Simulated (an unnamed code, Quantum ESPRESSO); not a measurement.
# KCl (Pm-3m): third-order response, part 3 of 3

Which lines does KCl (Pm-3m) show in Raman and infrared spectra?

Quantum ESPRESSO 8.0 development, patched; DFT LDA, scalar-relativistic, plane waves, PseudoDojo norm-conserving pseudopotentials.

So far, mean static dielectric tensor (ions relaxed, fixed cell): step 6 (zone-centre analysis) 7.01. The relaxed cell has a = 3.635 Å (conventional setting).

**8. Sum rules set otherwise: a sum rule for molecules or wires on a crystal**

This rule also removes rotations, which suits wires and not a crystal; it is tried to see the harm.

Input file dynmat.in:

```
&input
   fildyn = 'g.dyn'
   asr = 'one-dim'
   fileig = 'dynmat.eig'
   lperm = .true.
/
```

Command:

```bash
> dynmat.x -in dynmat.in > dynmat.out
```

Output:

```text
[banner, memory and clock lines left out]
Program DYNMAT v.8.0dev

     Reading Dynamical Matrix from file g.dyn
     ...Force constants read
     ...epsilon and Z* read
     ...Raman cross sections read
asr rotation axis in 1D system=    3
     Acoustic Sum Rule: || Z*(ASR) - Z*(orig)|| =    3.127040E-03
     Acoustic Sum Rule: ||dyn(ASR) - dyn(orig)||=    5.224841E-02
     Message from routine dynmat:
     WARNING: the charges keep any dipole. Ignore the strengths of the modes set to zero; with q typed a rigid rotation may get a frequency
     A direction for q was not specified:TO-LO splitting will be absent

     Polarizability (A^3 units)
     multiply by 0.620738 for Clausius-Mossotti correction (not under assume_isolated = 'mt')
         7.008191    0.000000    0.000000
         0.000000    7.008191    0.000000
         0.000000    0.000000    7.008191

     IR activities are in (D/A)^2/amu units

# mode   [cm-1]    [THz]      IR
    1     -0.00   -0.0000    0.4371
    2     -0.00   -0.0000    0.0000
    3     -0.00   -0.0000    0.0210
    4      0.00    0.0000    1.2890
    5    136.25    4.0847    1.7471
    6    136.25    4.0847    1.7471

Electronic dielectric permittivity tensor (relative, adimensional)
         2.832955    0.000000    0.000000
         0.000000    2.832955    0.000000
         0.000000    0.000000    2.832955

 ... with zone-center polar mode contributions
         4.921684    2.088729   -0.000000
         2.088729    4.921684    0.000000
        -0.000000    0.000000    7.010413
```

The run ended normally, but on settings that are not sound.

The fault: a sum rule for molecules or wires on a crystal; 1 optical mode is projected out to zero frequency, as if it were a rotation, and the static dielectric tensor is spoilt.

For a crystal the rule has to be 'simple' or 'crystal'.

Zone-centre frequencies as printed; negative means imaginary. Modes:

```csv
mode,frequency (cm⁻¹)
1,0
2,0
3,0
4,0
5,136.2
6,136.2
```

**9. Modes along a direction of q (1 0 0)**

A longitudinal polar mode sets up a macroscopic field that stiffens it; the term hangs on the direction from which q goes to zero.

Input file dynmat.in:

```
&input
   fildyn = 'g.dyn'
   asr = 'simple'
   fileig = 'dynmat.eig'
   q(1) = 1.0
   q(2) = 0.0
   q(3) = 0.0
/
```

Command:

```bash
> dynmat.x -in dynmat.in > dynmat.out
```

Output:

```text
[banner, memory and clock lines left out]
Program DYNMAT v.8.0dev

     Reading Dynamical Matrix from file g.dyn
     ...Force constants read
     ...epsilon and Z* read
     ...Raman cross sections read

     Polarizability (A^3 units)
     multiply by 0.620738 for Clausius-Mossotti correction (not under assume_isolated = 'mt')
         7.008191    0.000000    0.000000
         0.000000    7.008191    0.000000
         0.000000    0.000000    7.008191

     IR activities are in (D/A)^2/amu units

# mode   [cm-1]    [THz]      IR
    1     -0.00   -0.0000    0.0000
    2     -0.00   -0.0000    0.0000
    3      0.00    0.0000    0.0000
    4    136.26    4.0848    1.7471
    5    136.26    4.0848    1.7471
    6    214.34    6.4257    1.7471
```

Read from the output:

| Property | Result |
| --- | --- |
| highest mode moved by the LO-TO term | 214.3 cm⁻¹ |

Zone-centre frequencies as printed; negative means imaginary. Modes:

```csv
mode,frequency (cm⁻¹)
1,0
2,0
3,0
4,136.3
5,136.3
6,214.3
```

The field moves one mode, from 136 to 214 cm⁻¹; the others stay.

**10. A second program**

A second program on the same cell, potentials, cutoff and meshes tests the implementation of the phonon response, not its convergence. Its field response is summed in its own way. Its k mesh is centred on Γ.

This step: DFT LDA, scalar-relativistic, plane waves, PseudoDojo norm-conserving pseudopotentials (unnamed code).

Input file input.yaml:

```yaml
crystal:
  lattice:
    - [3.635420774, 0.0, 0.0]
    - [0.0, 3.635420774, 0.0]
    - [0.0, 0.0, 3.635420774]
  atoms:
    - { symbol: K, position: [0.0, 0.0, 0.0] }
    - { symbol: Cl, position: [0.5, 0.5, 0.5] }
kpoints:
  mp_grid: { grid: [6, 6, 6] }
hamiltonian:
  xc: lda
  pseudopotentials: { kind: nc, accuracy: standard }
scf:
  occupations: { method: fixed }
output:
  eigenvalues: true
basis:
  ecutwfc: 979.61
phonons:
  method: dfpt
  dielectric: true
  rigid_motions: translations
  raman: true
```

Command:

```bash
> dft run input.yaml --threads 2 --pin off --max-ram 4096MiB --backend cpu --events-out ev --progress --plain --runs-dir out
```

Output:

```text
Engine: dft, x86_64-unknown-linux-gnu
Pseudopotentials: kind: nc
Pseudopotential: K, nc, valence charge 9, recommended cutoff 979.609905 eV (normal), K.nc.paw (PseudoDojo's, or run here from an input of PseudoDojo's; its table is named by hamiltonian.pseudopotentials.accuracy)
Pseudopotential: Cl, nc, valence charge 7, recommended cutoff 761.918815 eV (normal), Cl.nc.paw (PseudoDojo's, or run here from an input of PseudoDojo's; its table is named by hamiltonian.pseudopotentials.accuracy)
Functional definition: SPW92
  exchange = slater_x
  correlation = pw_c
Crystal: 2 atoms, lattice volume = 48.047 Å³
Basis set: ecut = 979.61 eV, 3407 PW (Γ), exchange–correlation on 80×80×80 points (8 copies of the dense FFT grid, shifted against one another)
Bands: 12, of which v1, the nominal top of the filled ones, is band 8 counted from 1 (7 counted from 0)
Symmetry: 48 space group operations
k-points: 40 of 216 (irreducible under 8 space group operations, time reversal used)
Non-local potential: K, projectors of the file, l = 0: 2, l = 1: 2, l = 2: 2
Non-local potential: Cl, projectors of the file, l = 0: 2, l = 1: 2, l = 2: 2
Initial density: superposition of atomic densities (chi_scale 0.1, normalization cell, long waves kept (reshape's long-wave potential 0.00 eV rms))
Initial wavefunctions: pseudopotential atomic-orbital guess
Functional: x = slater, c = lda
SCF iter   1: F=—  HF=-1265.266255 eV  |F-HF|=—  |Δ(HF+E_count)|=         —  Δρ=5.40e-2  dr2=2.19e0  ethr=3.10e-3  ⟨swp⟩=6.7  Hψ=3116  notcnv=0  defer=63
preconditioner: auto → none  [insulator: Δε(μ)=3.746 eV  Ē_g=15.015 eV  n_scr=6 (ndim 8)  ℏωp=20.0 eV  f_vac=0.000  ε∞_Penn≈2.8]
SCF iter   2: F=—  HF=-1264.394457 eV  |F-HF|=—  |Δ(HF+E_count)|=   8.72e-1  Δρ=1.40e-2  dr2=1.10e-1  ethr=3.10e-3  ⟨swp⟩=4.0  Hψ=1540  notcnv=0  defer=46
SCF iter   3: F=—  HF=-1264.361195 eV  |F-HF|=—  |Δ(HF+E_count)|=   3.33e-2  Δρ=4.81e-3  dr2=8.78e-3  ethr=6.90e-4  ⟨swp⟩=2.3  Hψ=714  notcnv=0  defer=74
SCF iter   4: F=—  HF=-1264.359981 eV  |F-HF|=—  |Δ(HF+E_count)|=   1.21e-3  Δρ=1.18e-3  dr2=3.80e-4  ethr=5.49e-5  ⟨swp⟩=4.0  Hψ=913  notcnv=0  defer=74
SCF iter   5: F=—  HF=-1264.360024 eV  |F-HF|=—  |Δ(HF+E_count)|=   4.28e-5  Δρ=8.28e-5  dr2=4.56e-6  ethr=2.38e-6  ⟨swp⟩=2.6  Hψ=736  notcnv=0  defer=74
SCF iter   6: F=—  HF=-1264.360020 eV  |F-HF|=—  |Δ(HF+E_count)|=   3.98e-6  Δρ=2.35e-5  dr2=3.39e-7  ethr=2.85e-8  ⟨swp⟩=2.5  Hψ=813  notcnv=0  defer=51
SCF iter   7: F=—  HF=-1264.360020 eV  |F-HF|=—  |Δ(HF+E_count)|=   3.13e-9  Δρ=4.31e-6  dr2=1.08e-8  ethr=2.12e-9  ⟨swp⟩=2.0  Hψ=617  notcnv=0  defer=28
SCF iter   8: F=—  HF=-1264.360020 eV  |F-HF|=—  |Δ(HF+E_count)|=   3.37e-9  Δρ=6.97e-7  dr2=2.31e-10  ethr=6.75e-11  ⟨swp⟩=2.5  Hψ=720  notcnv=0  defer=28
SCF iter   9: F=-1264.360020 eV  HF=-1264.360020 eV  |F-HF|=1.36e-12  |Δ(HF+E_count)|=  4.89e-11  Δρ=7.80e-8  dr2=1.92e-12  ethr=1.00e-12  ⟨swp⟩=12.8  Hψ=4493  notcnv=0
SCF 1 converged in 9 iterations: F = -1264.360020 eV  dr2 = 1.92e-12
DFPT response loops at Γ: preconditioner auto → none (the input reference at scf.mixing.eps_inf says where Resta's filter doesn't serve); β = 0.50; Broyden in place of MSR1
── the response to a field inside a basis, on 8×8×8 k-points: an SCF that follows is theirs, and a resumed run solves both again ──
Bands: 9, of which v1, the nominal top of the filled ones, is band 8 counted from 1 (7 counted from 0)
k-points: 20 of 512
Initial density: handed on by an earlier stage of this run
Initial wavefunctions: pseudopotential atomic-orbital guess (no wavefunctions were taken with the density)
Eigensolver: Dense (20 Hₖ)
SCF iter   1: F=—  HF=-1264.358818 eV  |F-HF|=—  |Δ(HF+E_count)|=         —  Δρ=6.70e-5  dr2=1.88e-7  ethr=1.00e-1
preconditioner: auto → none  [insulator: Δε(μ)=5.574 eV  Ē_g=14.164 eV  n_scr=6 (ndim 8)  ℏωp=20.0 eV  f_vac=0.000  ε∞_Penn≈3.0]
SCF iter   2: F=—  HF=-1264.358819 eV  |F-HF|=—  |Δ(HF+E_count)|=   2.18e-7  Δρ=3.36e-5  dr2=4.07e-8  ethr=1.17e-9
SCF iter   3: F=—  HF=-1264.358819 eV  |F-HF|=—  |Δ(HF+E_count)|=   7.71e-8  Δρ=5.35e-6  dr2=6.06e-9  ethr=2.54e-10
SCF iter   4: F=-1264.358819 eV  HF=-1264.358819 eV  |F-HF|=6.82e-13  |Δ(HF+E_count)|=  4.37e-10  Δρ=1.22e-7  dr2=1.92e-12  ethr=3.79e-11
SCF 1 converged in 4 iterations: F = -1264.358819 eV  dr2 = 1.92e-12
DFPT response loops at Γ: mixed as the last ones told, above
DFPT response loops at Γ: mixed as the last ones told, above
SCF converged after 9 iterations
Free energy (F): -1264.360020 eV
Harris-Foulkes:  -1264.360020 eV  (|F-HF|=1.36e-12)
Internal energy: -1264.360020 eV  (E = F + TS)
E sigma→0 (E₀):  -1264.360020 eV
Fermi energy:    3.364110 eV
--- Per-component energies (eV) ---
  E_band       = -99.537734
  E_kinetic    = 432.628974
  E_local      = -863.737500  (includes V_loc(G=0)·N_el)
  E_nonlocal   = 178.345495
  E_hartree    = 211.234157
  E_xc         = -292.225401
  E_vxc        = -269.243049  (∫ρ·V_xc dr)
  E_ewald      = -930.605745
  E_smearing   = -0.000000  (= −TS)
  E_closure    = -0.000000  (closes the sum)
  Σ components = -1264.360020   (vs F -1264.360020, Δ=0.00e0)
--- Band table (eV; the first three rows and the last of 40) ---
  k-point 0: bands = [... 4 lower, -7.6759, 3.1257, 3.1257, 3.1257, 8.4891, 9.3909, 9.3909, 14.1747]
  k-point 1: bands = [... 4 lower, -7.6357, 2.4691, 3.1086, 3.1086, 9.1877, 9.6502, 10.1419, 14.0817]
  k-point 2: bands = [... 4 lower, -7.5346, 1.4587, 3.0720, 3.0720, 10.3692, 10.5589, 11.6287, 14.0585]
  k-point 39: bands = [... 4 lower, -7.9618, 1.5514, 1.5514, 1.5514, 12.3027, 12.3027, 12.3027, 13.7466]
--- Phonons (Γ-DFPT): 2 representative perturbations + reference, on 40 of 216 k-points (Σ response iterations 6) ---
  k mesh reduced under 8 symmetry operations, with k and −k counted as one. Each operation leaves every solved perturbation unchanged. A smaller set is not considered because the run solves the response to a homogeneous field
  ASR residual: 1.916e-4 → 0.000e0 eV/Å²; symmetrization residual: 1.464e-6 eV/Å²
  ASR residual per site (eV/Å²): 1.92e-4 1.14e-4
  Γ frequencies (cm⁻¹): 0.00 0.00 0.00 136.25 136.25 136.25
  ε∞ (high-frequency dielectric tensor):
        2.828287    -0.000000     0.000000
       -0.000000     2.828287     0.000000
        0.000000     0.000000     2.828287
  ε⁰ (static dielectric tensor: ions relaxed, cell fixed):
        6.995170    -0.000000    -0.000000
       -0.000000     6.995170     0.000000
       -0.000000     0.000000     6.995170
  ε⁰ − ε∞ (ionic part):
        4.166883    -0.000000    -0.000000
       -0.000000     4.166883     0.000000
       -0.000000     0.000000     4.166883
  softest optical mode at Γ: 136.25 cm⁻¹; the repairs (sum rule, projections) moved no ω² at Γ by more than (1.18 cm⁻¹)²
  Born effective charges Z* (e; rows j = field, columns β = displacement):
    site 0:
         1.18501   -0.00000    0.00000
        -0.00000    1.18501    0.00000
         0.00000    0.00000    1.18501
    site 1:
        -1.18501    0.00000    0.00000
         0.00000   -1.18501    0.00000
         0.00000    0.00000   -1.18501
  Z* charge neutrality: 5.391e-4 e pre-enforcement
  solved inside a basis spanned on kpoints, on 8×8×8 k-points: ε∞ is read to err by 5.7e-3, Z* by 9.8e-3 e (field_mesh: kpoints solves on kpoints); Z* is corrected for what the basis lacks
  Raman tensors (in the event stream and the table raman_tensors.tsv): an entry may err by 4.8e-4 Å², one of the second-order susceptibility by 4.4e-20 pm/V (basis, points and sum rule); their sum over the sites missed zero by 5.365e-21 Å² ahead of its enforcement
  optical modes at Γ without the LO–TO term, one row a degenerate level:
      ω (cm⁻¹)  modes    IR ((D/Å)²/amu)  static Raman (Å⁴/amu)  depolarisation
        136.25      3             5.2274                 0.0000               —
  optical modes at Γ + LO–TO along q̂ = [1.0000, 0.0000, 0.0000]:
      ω (cm⁻¹)  modes    IR ((D/Å)²/amu)  static Raman (Å⁴/amu)  depolarisation
        136.25      2             3.4850                 0.0000               —
        214.27      1             1.7425                 0.0000               —
  optical modes at Γ + LO–TO along q̂ = [0.0000, 1.0000, 0.0000]:
      ω (cm⁻¹)  modes    IR ((D/Å)²/amu)  static Raman (Å⁴/amu)  depolarisation
        136.25      2             3.4850                 0.0000               —
        214.27      1             1.7425                 0.0000               —
  optical modes at Γ + LO–TO along q̂ = [0.0000, 0.0000, 1.0000]:
      ω (cm⁻¹)  modes    IR ((D/Å)²/amu)  static Raman (Å⁴/amu)  depolarisation
        136.25      2             3.4850                 0.0000               —
        214.27      1             1.7425                 0.0000               —
```

Run time: 61 s. Hardware: 2 threads; peak memory 0.72 GiB; 2 min of CPU time.

Numbers from this step:

```yaml
sum_rule_residual_before_enforcement: 1.92e-4 eV/Å²
miss_of_the_charge_sum_rule: 5.39e-4 e
estimated_error_of_the_dielectric_tensor: 0.005741
estimated_error_of_the_born_charges: 0.009767 e
mean_high_frequency_dielectric_constant: 2.828
largest_born_charge_in_size_third_of_the_trace: 1.185 e
mean_static_dielectric_constant: 6.995
```

Transverse modes. Lines of the infrared spectrum (strongest = 100):

```csv
position (cm⁻¹),label,"IR intensity ((D/Å)²/amu), degenerate modes summed, relative"
136,T1u,100
```

**11. The two compared: QE PseudoDojo and the unnamed code, PseudoDojo**

Numbers from this step:

```
root-mean-square difference : 0.01 cm⁻¹
largest difference          : 0.01 cm⁻¹
```

Frequencies side by side, by row:

```csv
q (reciprocal lattice),mode,QE PseudoDojo (cm⁻¹),"unnamed code, PseudoDojo (cm⁻¹)"
0 0 0,1,0,0
0 0 0,2,0,0
0 0 0,3,0,0
0 0 0,4,136.3,136.2
0 0 0,5,136.3,136.2
0 0 0,6,136.3,136.2
```

The two runs side by side. Further quantities:

```csv
quantity,QE PseudoDojo,"unnamed code, PseudoDojo"
mean ε∞,2.833,2.828
"largest Born charge in size (e; the first before, the second after the charge sum rule)",1.188,1.185
summed IR intensity ((D/Å)²/amu),5.241,5.227
```

At the zone centre the largest difference (acoustic modes at Γ apart) is 0.007 % of the highest mode.

**12. Results**

```yaml
space_group_after_relaxation: Pm-3m
volume_per_atom: 24.0 Å³
gap_on_the_k_mesh: 5.12 eV
highest_optical_zone_centre_mode_no_lo_to_term: 136.3 cm⁻¹
highest_mode_moved_by_the_lo_to_term: 214.3 cm⁻¹
mean_high_frequency_dielectric_constant: 2.83
largest_born_charge_in_size_third_of_the_trace: 1.19 e
mean_static_dielectric_constant: 7.01
imaginary_optical_modes_at_the_zone_centre_no_q_mesh_in_this_session: none
largest_difference_from_dft_pseudodojo: 0.01 cm⁻¹
```

No mode is Raman active in this structure; the strongest infrared line lies at 136 cm⁻¹. At the LDA level the optical modes of KCl (Pm-3m) at the zone centre (no LO-TO term) lie at 136 cm⁻¹. Along the directions run, the highest mode that the macroscopic field moves lies at 214 cm⁻¹. Lattice motion raises the mean dielectric constant from 2.833 to 7.010. The Born charge of Cl is -1.188 e against a formal charge of -1, somewhat above it. The Lyddane-Sachs-Teller relation holds: (ωLO/ωTO)² is 2.47 and ε₀/ε∞ is 2.47. QE PseudoDojo and the unnamed code, PseudoDojo agree to 0.01 cm⁻¹ (0.007 % of the highest mode compared) on all solved modes but the acoustic ones at Γ, without the LO-TO term. These are harmonic frequencies at zero temperature: anharmonic shifts and linewidths and thermal expansion are left out. The build is a development version in which the Raman tensors of release 7.5 are mended; dynmat.x leaves out the electro-optic term of LO lines. The structure comes from a database and need not be the phase that is stable at ambient conditions.

[Host names and launcher messages were left out of these logs when they were recorded.]

[Logs are printed without paths, hosts, clocks, repeated set-up lines and the standing remarks that a program may print on its own settings, such as how far it seeks lower states.]

[Hosts, paths, dates, database ids (printed as entryN), source tags and the programs' standing remarks are cut or masked in the printed files.]
